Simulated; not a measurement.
**ZnF2 (P4_2/mnm): Cl_F, q = 0**

Wanted: the geometry of Cl_F at charge 0 in ZnF2 (P4_2/mnm), and the states that it brings. We take a cell of 72 host atoms with 1 F taken out and 1 Cl put in.

Main program and level: unnamed code; plane-wave PAW DFT, PBEsol; relaxation and single points of a defect supercell.

## 1. The starting structure

The cell holds 72 atoms: 24 Zn, 47 F and 1 Cl. Its edges and angles: a = 9.434 Å, b = 9.434 Å, c = 9.386 Å, α = 90.0°, β = 90.0°, γ = 90.0°. It derives from ZnF2 (space group P4_2/mnm). Nearest the centre at fractional (0.402, 0.598, 0.500): Cl28 at 0.00 Å, Zn25 at 2.03 Å, Zn68 at 2.04 Å, Zn62 at 2.04 Å, F48 at 2.62 Å, F15 at 2.88 Å, F29 at 2.88 Å, F35 at 2.88 Å.

Known beforehand: the electronic dielectric constant, (2.57, 2.57, 2.68), and the static one, (8.79, 8.79, 6.75), from a response run on this crystal (DFPT, PBEsol) at that run's own cell.

The cell's shortest repeat is 9.4 Å.

## 2. Geometry, PBEsol

Random displacements of about 0.05 Å break the site symmetry at the start, so that the relaxation can reach a distorted minimum if there is one. Forces are taken at one point at (¼, ¼, ¼).

Input file q0.relax/input.yaml:

```yaml
crystal:
  lattice:
    - [9.43438626, 0.0, 0.0]
    - [0.0, 9.43438626, 0.0]
    - [0.0, 0.0, 9.38579051]
  atoms:
    - { symbol: Zn, position: [0.25, 0.25, 0.16666667] }
    - { symbol: Zn, position: [0.0, 0.0, 0.0] }
    - { symbol: F, position: [0.34808194, 0.34808194, 0.0] }
    - { symbol: F, position: [0.40191806, 0.09808194, 0.16666667] }
    - { symbol: F, position: [0.15191806, 0.15191806, 0.0] }
    - { symbol: F, position: [0.09808194, 0.40191806, 0.16666667] }
    - { symbol: Zn, position: [0.25, 0.25, 0.5] }
    - { symbol: Zn, position: [0.0, 0.0, 0.33333333] }
    - { symbol: F, position: [0.34808194, 0.34808194, 0.33333333] }
    - { symbol: F, position: [0.40191806, 0.09808194, 0.5] }
    - { symbol: F, position: [0.15191806, 0.15191806, 0.33333333] }
    - { symbol: F, position: [0.09808194, 0.40191806, 0.5] }
    - { symbol: Zn, position: [0.25, 0.25, 0.83333333] }
    - { symbol: Zn, position: [0.0, 0.0, 0.66666667] }
    - { symbol: F, position: [0.34808194, 0.34808194, 0.66666667] }
    - { symbol: F, position: [0.40191806, 0.09808194, 0.83333333] }
    - { symbol: F, position: [0.15191806, 0.15191806, 0.66666667] }
    - { symbol: F, position: [0.09808194, 0.40191806, 0.83333333] }
    - { symbol: Zn, position: [0.25, 0.75, 0.16666667] }
    - { symbol: Zn, position: [0.0, 0.5, 0.0] }
    - { symbol: F, position: [0.34808194, 0.84808194, 0.0] }
    - { symbol: F, position: [0.40191806, 0.59808194, 0.16666667] }
    - { symbol: F, position: [0.15191806, 0.65191806, 0.0] }
    - { symbol: F, position: [0.09808194, 0.90191806, 0.16666667] }
    - { symbol: Zn, position: [0.25, 0.75, 0.5] }
    - { symbol: Zn, position: [0.0, 0.5, 0.33333333] }
    - { symbol: F, position: [0.34808194, 0.84808194, 0.33333333] }
    - { symbol: Cl, position: [0.40191806, 0.59808194, 0.5] }
    - { symbol: F, position: [0.15191806, 0.65191806, 0.33333333] }
    - { symbol: F, position: [0.09808194, 0.90191806, 0.5] }
    - { symbol: Zn, position: [0.25, 0.75, 0.83333333] }
    - { symbol: Zn, position: [0.0, 0.5, 0.66666667] }
    - { symbol: F, position: [0.34808194, 0.84808194, 0.66666667] }
    - { symbol: F, position: [0.40191806, 0.59808194, 0.83333333] }
    - { symbol: F, position: [0.15191806, 0.65191806, 0.66666667] }
    - { symbol: F, position: [0.09808194, 0.90191806, 0.83333333] }
    - { symbol: Zn, position: [0.75, 0.25, 0.16666667] }
    - { symbol: Zn, position: [0.5, 0.0, 0.0] }
    - { symbol: F, position: [0.84808194, 0.34808194, 0.0] }
    - { symbol: F, position: [0.90191806, 0.09808194, 0.16666667] }
    - { symbol: F, position: [0.65191806, 0.15191806, 0.0] }
    - { symbol: F, position: [0.59808194, 0.40191806, 0.16666667] }
    - { symbol: Zn, position: [0.75, 0.25, 0.5] }
    - { symbol: Zn, position: [0.5, 0.0, 0.33333333] }
    - { symbol: F, position: [0.84808194, 0.34808194, 0.33333333] }
    - { symbol: F, position: [0.90191806, 0.09808194, 0.5] }
    - { symbol: F, position: [0.65191806, 0.15191806, 0.33333333] }
    - { symbol: F, position: [0.59808194, 0.40191806, 0.5] }
    - { symbol: Zn, position: [0.75, 0.25, 0.83333333] }
    - { symbol: Zn, position: [0.5, 0.0, 0.66666667] }
    - { symbol: F, position: [0.84808194, 0.34808194, 0.66666667] }
    - { symbol: F, position: [0.90191806, 0.09808194, 0.83333333] }
    - { symbol: F, position: [0.65191806, 0.15191806, 0.66666667] }
    - { symbol: F, position: [0.59808194, 0.40191806, 0.83333333] }
    - { symbol: Zn, position: [0.75, 0.75, 0.16666667] }
    - { symbol: Zn, position: [0.5, 0.5, 0.0] }
    - { symbol: F, position: [0.84808194, 0.84808194, 0.0] }
    - { symbol: F, position: [0.90191806, 0.59808194, 0.16666667] }
    - { symbol: F, position: [0.65191806, 0.65191806, 0.0] }
    - { symbol: F, position: [0.59808194, 0.90191806, 0.16666667] }
    - { symbol: Zn, position: [0.75, 0.75, 0.5] }
    - { symbol: Zn, position: [0.5, 0.5, 0.33333333] }
    - { symbol: F, position: [0.84808194, 0.84808194, 0.33333333] }
    - { symbol: F, position: [0.90191806, 0.59808194, 0.5] }
    - { symbol: F, position: [0.65191806, 0.65191806, 0.33333333] }
    - { symbol: F, position: [0.59808194, 0.90191806, 0.5] }
    - { symbol: Zn, position: [0.75, 0.75, 0.83333333] }
    - { symbol: Zn, position: [0.5, 0.5, 0.66666667] }
    - { symbol: F, position: [0.84808194, 0.84808194, 0.66666667] }
    - { symbol: F, position: [0.90191806, 0.59808194, 0.83333333] }
    - { symbol: F, position: [0.65191806, 0.65191806, 0.66666667] }
    - { symbol: F, position: [0.59808194, 0.90191806, 0.83333333] }
  host:
    repeats: [2, 2, 3]
    atoms:
      - { symbol: Zn, position: [0.5, 0.5, 0.5] }
      - { symbol: Zn, position: [0.0, 0.0, 0.0] }
      - { symbol: F, position: [0.69616388, 0.69616388, 0.0] }
      - { symbol: F, position: [0.80383612, 0.19616388, 0.5] }
      - { symbol: F, position: [0.30383612, 0.30383612, 0.0] }
      - { symbol: F, position: [0.19616388, 0.80383612, 0.5] }
basis:
  ecutwfc: 420
  xc_grid: 2
hamiltonian:
  xc: pbesol
kpoints:
  mp_grid: { grid: [1, 1, 1], shift: [0.25, 0.25, 0.25] }
scf:
  occupations: { method: fixed }
  max_iter: 100
output:
  forces: true
  charged_corrections:
    epsilon: [2.57, 2.57, 2.68]
    static_epsilon: [8.79, 8.79, 6.75]
    defect_position: [0.401918, 0.598082, 0.5]
relax:
  f_tol: 0.02
  max_steps: 80
  random_displacement: { amplitude: 0.05, seed: 8549 }
checkpoint:
  write: "../q0.relax.run"
  compress: false
  write_wavefunctions: true
  write_every: 100000
```

Command:

```console
$ dft run input.yaml --threads 4 --pin off --max-ram 7536MiB --backend cpu --events-out ev --progress --plain --runs-dir out
```

Numbers of over 12 decimals in the logs are rounded to 6 here.

What it wrote:

```text
[... repeated set-up lines and file paths are left out, and long positions are rounded to six places ...]
Engine: dft, aarch64-unknown-linux-gnu
Pseudopotentials: kind: paw
Pseudopotential: Zn, paw, valence charge 12, recommended cutoff 420 eV (normal), Zn.paw
Pseudopotential: F, paw, valence charge 7, recommended cutoff 420 eV (normal), F.paw
Pseudopotential: Cl, paw, valence charge 7, recommended cutoff 420 eV (normal), Cl.paw
Functional definition: PBEsol
  exchange = pbesol_x
  correlation = pbesol_c
Crystal: 72 atoms, lattice volume = 835.407 Å³
Basis set: ecut = 420 eV, 16327 PW (Γ), exchange–correlation on 128×128×128 points (8 copies of the dense FFT grid, shifted against one another)
Bands: 384, of which v1, the nominal top of the filled ones, is band 312 counted from 1 (311 counted from 0)
Symmetry: 1 space group operations
k-points: 1
Non-local potential: Zn, projectors of the file, l = 0: 2, l = 1: 2, l = 2: 3, l = 3: 1
Non-local potential: F, projectors of the file, l = 0: 2, l = 1: 2, l = 2: 1
Non-local potential: Cl, projectors of the file, l = 0: 2, l = 1: 2, l = 2: 2
PAW form: soft (Blöchl's): semilocal exchange-correlation on the pseudo side does not see the compensation charge
PAW frozen core: Zn, regenerated for the run's functional, and the local potential with it (the file was generated under x = pbe(κ = 0.804, μ = 0.219515), c = pbe(β = 0.066725))
PAW frozen core: F, regenerated for the run's functional, and the local potential with it (the file was generated under x = pbe(κ = 0.804, μ = 0.219515), c = pbe(β = 0.066725))
PAW frozen core: Cl, regenerated for the run's functional, and the local potential with it (the file was generated under x = pbe(κ = 0.804, μ = 0.219515), c = pbe(β = 0.066725))
PAW one-centre angular grid: Zn, 590 points (default); XC on 64 Gauss nodes
PAW one-centre angular grid: F, 110 points (default); XC on 64 Gauss nodes
PAW one-centre angular grid: Cl, 110 points (default); XC on 64 Gauss nodes
Initial density: superposition of atomic densities (neutral atoms: chi_scale 0, normalization atom), corrected by the library's trained network
Initial wavefunctions: pseudopotential atomic-orbital guess
Functional: x = pbesol(κ = 0.804, μ = 0.123457), c = pbesol(β = 0.046)
SCF iter   1: F=—  HF=-117453.300157 eV  |F-HF|=—  |Δ(HF+E_count)|=         —  Δρ=1.62e-2  dr2=1.33e0  ethr=1.77e-3  ⟨swp⟩=5.0  Hψ=1259  notcnv=0  defer=69
preconditioner: auto → Resta (q_TF=auto, 2.599 Å⁻¹)  ε∞=5.1  [insulator: Δε(μ)=3.859 eV  Ē_g=15.898 eV  n_scr=250 (ndim 8)  ℏωp=32.1 eV  f_vac=0.118  ε∞_Penn≈5.1]
SCF iter   2: F=—  HF=-117452.897215 eV  |F-HF|=—  |Δ(HF+E_count)|=   4.03e-1  Δρ=2.21e-3  dr2=1.84e-2  ethr=2.13e-4  ⟨swp⟩=2.0  Hψ=694  notcnv=0  defer=69
SCF iter   3: F=—  HF=-117452.897562 eV  |F-HF|=—  |Δ(HF+E_count)|=   3.47e-4  Δρ=1.25e-3  dr2=8.16e-3  ethr=2.94e-6  ⟨swp⟩=2.0  Hψ=583  notcnv=0  defer=70
SCF iter   4: F=—  HF=-117452.900532 eV  |F-HF|=—  |Δ(HF+E_count)|=   2.97e-3  Δρ=5.00e-4  dr2=1.09e-3  ethr=1.31e-6  ⟨swp⟩=2.0  Hψ=583  notcnv=0  defer=70
SCF iter   5: F=—  HF=-117452.899835 eV  |F-HF|=—  |Δ(HF+E_count)|=   6.98e-4  Δρ=1.23e-4  dr2=1.17e-4  ethr=1.74e-7  ⟨swp⟩=2.0  Hψ=581  notcnv=0  defer=70
SCF iter   6: F=—  HF=-117452.899968 eV  |F-HF|=—  |Δ(HF+E_count)|=   1.33e-4  Δρ=5.19e-5  dr2=1.87e-5  ethr=1.88e-8  ⟨swp⟩=2.0  Hψ=591  notcnv=0  defer=70
SCF iter   7: F=-117452.899967 eV  HF=-117452.899971 eV  |F-HF|=3.09e-6  |Δ(HF+E_count)|=   3.01e-6  Δρ=3.01e-5  dr2=4.76e-6  ethr=1.60e-9  ⟨swp⟩=4.0  Hψ=1249  notcnv=0
SCF 1 converged in 7 iterations: F = -117452.899967 eV  dr2 = 4.76e-6
  greatest PAW one-centre occupation: 0.995 electrons in one spin orbital (limit 2), on the Zn atom at site 42 (counted from 0), in its partial waves of l = 2
relax step   1: F+E_penalty+E_count = -117452.89996750 eV  Δ(F+E_penalty+E_count) = +0.000e0 eV  max|allowed force component| = 2.918e0 eV/Å  Δτ_max = 0.0000 Å  (7 SCF iters, dr2 threshold 1.00e-5 eV, accepted)
[... the SCF cycles and remarks between the steps are left out from here to the last step ...]
relax step   2: F+E_penalty+E_count = -117454.09116062 eV  Δ(F+E_penalty+E_count) = -1.191e0 eV  max|allowed force component| = 1.190e0 eV/Å  Δτ_max = 0.1424 Å  (6 SCF iters, dr2 threshold 1.00e-4 eV, accepted)
relax step   3: F+E_penalty+E_count = -117454.65112253 eV  Δ(F+E_penalty+E_count) = -5.600e-1 eV  max|allowed force component| = 1.254e-1 eV/Å  Δτ_max = 0.1335 Å  (6 SCF iters, dr2 threshold 8.85e-5 eV, accepted)
relax step   4: F+E_penalty+E_count = -117454.65984936 eV  Δ(F+E_penalty+E_count) = -8.727e-3 eV  max|allowed force component| = 2.676e-2 eV/Å  Δτ_max = 0.0175 Å  (7 SCF iters, dr2 threshold 9.83e-7 eV, accepted)
SCF iter   1: F=—  HF=-117454.658884 eV  |F-HF|=—  |Δ(HF+E_count)|=         —  Δρ=6.32e-4  dr2=1.40e-3  ethr=4.18e-6  ⟨swp⟩=4.0  Hψ=810  notcnv=0  defer=70
SCF iter   2: F=—  HF=-117454.658366 eV  |F-HF|=—  |Δ(HF+E_count)|=   5.18e-4  Δρ=2.96e-4  dr2=3.18e-4  ethr=2.25e-7  ⟨swp⟩=3.0  Hψ=681  notcnv=0  defer=69
SCF iter   3: F=—  HF=-117454.658267 eV  |F-HF|=—  |Δ(HF+E_count)|=   9.86e-5  Δρ=3.32e-5  dr2=7.30e-6  ethr=5.09e-8  ⟨swp⟩=2.0  Hψ=581  notcnv=0  defer=68
SCF iter   4: F=—  HF=-117454.660165 eV  |F-HF|=—  |Δ(HF+E_count)|=   1.90e-3  Δρ=2.30e-5  dr2=2.89e-6  ethr=1.17e-9  ⟨swp⟩=2.0  Hψ=627  notcnv=0  defer=68
SCF iter   5: F=—  HF=-117454.660164 eV  |F-HF|=—  |Δ(HF+E_count)|=   5.71e-7  Δρ=4.37e-6  dr2=2.67e-7  ethr=4.64e-10  ⟨swp⟩=2.0  Hψ=616  notcnv=0  defer=68
SCF iter   6: F=—  HF=-117454.660164 eV  |F-HF|=—  |Δ(HF+E_count)|=   2.76e-9  Δρ=4.02e-6  dr2=1.16e-7  ethr=1.60e-11  ⟨swp⟩=4.0  Hψ=1274  notcnv=0
SCF iter   7: F=-117454.660164 eV  HF=-117454.660164 eV  |F-HF|=2.94e-9  |Δ(HF+E_count)|=   4.43e-8  Δρ=9.42e-7  dr2=1.04e-8  ethr=1.60e-11  ⟨swp⟩=4.0  Hψ=1128  notcnv=0
SCF 5 converged in 7 iterations: F = -117454.660164 eV  dr2 = 1.04e-8
relax step   5: F+E_penalty+E_count = -117454.66016430 eV  Δ(F+E_penalty+E_count) = -3.149e-4 eV  max|allowed force component| = 2.968e-3 eV/Å  Δτ_max = 0.0161 Å  (7 SCF iters, accepted)
NSCF: frozen V_eff on 1 k-points
the band table was solved once a step of the walk had ended and its energy, with any forces and stress, was formed, with the checks that follow a solve (1481 applications of the Hamiltonian). They found nothing against the state; [...]
SCF converged after 7 iterations
Free energy (F): -117454.660164 eV
Harris-Foulkes:  -117454.660164 eV  (|F-HF|=2.94e-9)
Internal energy: -117454.660164 eV  (E = F + TS)
E sigma→0 (E₀):  -117454.660164 eV
Fermi energy:    3.913873 eV
--- Per-component energies (eV) ---
  E_band       = -1218.422590
  E_kinetic    = 12984.459285
  E_local      = -68974.144654  (includes V_loc(G=0)·N_el)
  E_nonlocal   = 18522.193635
  E_hartree    = 27650.272269
  E_xc         = -6997.173168
  E_vxc        = -6073.915463  (∫ρ·V_xc dr)
  E_paw        = -52950.715148  (= ΣΔE_a)
  E_vpaw       = -12977.647600  (= ΣTr[D̂ρ^β])
  E_aug_tail   = 0.086373  (compensation charges beyond the density's cutoff)
  E_ewald      = -47710.848511
  E_core_change = 21.209754  (= ΣΔE_core)
  E_smearing   = -0.000000  (= −TS)
  E_closure    = 0.000000  (closes the sum)
  Σ components = -117454.660164   (vs F -117454.660164, Δ=0.00e0)
--- Forces (eV/Å), atoms counted from 1 ---
  atom   1  Zn     0.00082405     0.00028836    -0.00022529
  atom   2  Zn     0.00042362    -0.00046085     0.00001457
  [... 6 atoms left out ...]
  atom   9  F     -0.00021587     0.00027749    -0.00016258
  [... 5 atoms left out ...]
  atom  15  F     -0.00039535     0.00003506    -0.00004785
  [... 9 atoms left out ...]
  atom  25  Zn    -0.00112205     0.00083678    -0.00024246
  [... 2 atoms left out ...]
  atom  28  Cl     0.00296632    -0.00103166     0.00027765
  atom  29  F     -0.00005453     0.00015877     0.00073284
  [... 5 atoms left out ...]
  atom  35  F      0.00002924    -0.00009892    -0.00047199
  [... 12 atoms left out ...]
  atom  48  F     -0.00012147    -0.00016982     0.00021436
  [... 13 atoms left out ...]
  atom  62  Zn    -0.00128610     0.00133546     0.00093959
  [... 5 atoms left out ...]
  atom  68  Zn    -0.00126255     0.00122608    -0.00114365
  [... 2 atoms left out ...]
  atom  71  F      0.00033489    -0.00042177     0.00009238
  [... 1 atom left out ...]
  max |Σ_I F_I| component: 1.15e-4 eV/Å
--- Band table (eV) ---
  k-point 0: bands = ["-18.0921", "-17.9530", "-17.8171", "-17.7992", [... 376 left out ...] "17.2006", "17.2294", "17.2521", "17.3306"]
--- Relaxed structure (5 steps of the walk, 5 accepted, 0 SCFs on fresh bases) ---
  F+E_penalty+E_count = -117454.66016430 eV   max|allowed force component| = 2.968e-3 eV/Å
  atoms:
    - { symbol: Zn, position: [0.250625, 0.247735, 0.166361] }
    - { symbol: Zn, position: [0.002034, -0.002246, 0.000378] }
    [... 6 atoms left out ...]
    - { symbol: F, position: [0.355858, 0.337359, 0.330349] }
    [... 5 atoms left out ...]
    - { symbol: F, position: [0.355874, 0.337317, 0.670373] }
    [... 9 atoms left out ...]
    - { symbol: Zn, position: [0.230333, 0.769856, 0.500386] }
    [... 2 atoms left out ...]
    - { symbol: Cl, position: [0.395758, 0.601663, 0.500371] }
    - { symbol: F, position: [0.138889, 0.662993, 0.330544] }
    [... 5 atoms left out ...]
    - { symbol: F, position: [0.138840, 0.663050, 0.670274] }
    [... 12 atoms left out ...]
    - { symbol: F, position: [0.605773, 0.394614, 0.500376] }
    [... 13 atoms left out ...]
    - { symbol: Zn, position: [0.512693, 0.487223, 0.324595] }
    [... 5 atoms left out ...]
    - { symbol: Zn, position: [0.512658, 0.487212, 0.676160] }
    [... 2 atoms left out ...]
    - { symbol: F, position: [0.661658, 0.644556, 0.670232] }
    [... 1 atom left out ...]
```

The job ended after 100 s (4 threads of Arm Neoverse V1, shared host; peak memory 2 GiB).

Relaxation path:

| step | energy less that of the first step (eV) | largest force component (eV/Å) |
| --- | --- | --- |
| 1 | 0.0000 | 2.9181 |
| 2 | -1.1912 | 1.1902 |
| 3 | -1.7512 | 0.1254 |
| 4 | -1.7599 | 0.0268 |
| 5 | -1.7602 | 0.0030 |

The atoms that moved most (Å, from the sites as typed, ahead of the random displacement, the mean shift of all atoms taken out):

| atom | dx | dy | dz | length |
| --- | --- | --- | --- | --- |
| Zn25 | -0.186 | 0.190 | 0.000 | 0.266 |
| Zn62 | 0.119 | -0.118 | -0.086 | 0.188 |
| Zn68 | 0.119 | -0.118 | 0.086 | 0.188 |
| F35 | -0.124 | 0.107 | 0.030 | 0.167 |
| F29 | -0.123 | 0.107 | -0.030 | 0.166 |
| F27 | -0.101 | 0.119 | -0.030 | 0.159 |
| F33 | -0.101 | 0.118 | 0.029 | 0.158 |
| F30 | -0.100 | 0.105 | 0.000 | 0.145 |

The largest force component ends at 0.0030 eV/Å, within the tolerance of 0.02 eV/Å. The energy fell by 1.76 eV, counted from the randomly displaced start.

Neighbours of Cl28 at the end:

| atom | distance (Å) |
| --- | --- |
| Zn25 | 2.226 |
| Zn68 | 2.259 |
| Zn62 | 2.259 |
| F48 | 2.782 |
| F29 | 2.958 |
| F35 | 2.959 |
| F33 | 2.966 |
| F27 | 2.967 |
| F9 | 2.984 |
| F15 | 2.984 |
| F65 | 3.000 |
| F71 | 3.000 |

(Continued in part 2 of 2.)

[Logs are printed without paths, hosts, clocks, repeated set-up lines and the standing remarks that a program may print on its own settings, such as how far it seeks lower states.]

[Hosts, paths, dates, database ids (printed as entryN), source tags and the programs' standing remarks are cut or masked in the printed files.]

[A defect's name tells the site on which it was built; relaxed atoms can leave that site.]

[For some hosts the program warned that the k-mesh of the response run may be too coarse for force constants and the static dielectric constant; such warnings are not shown here.]
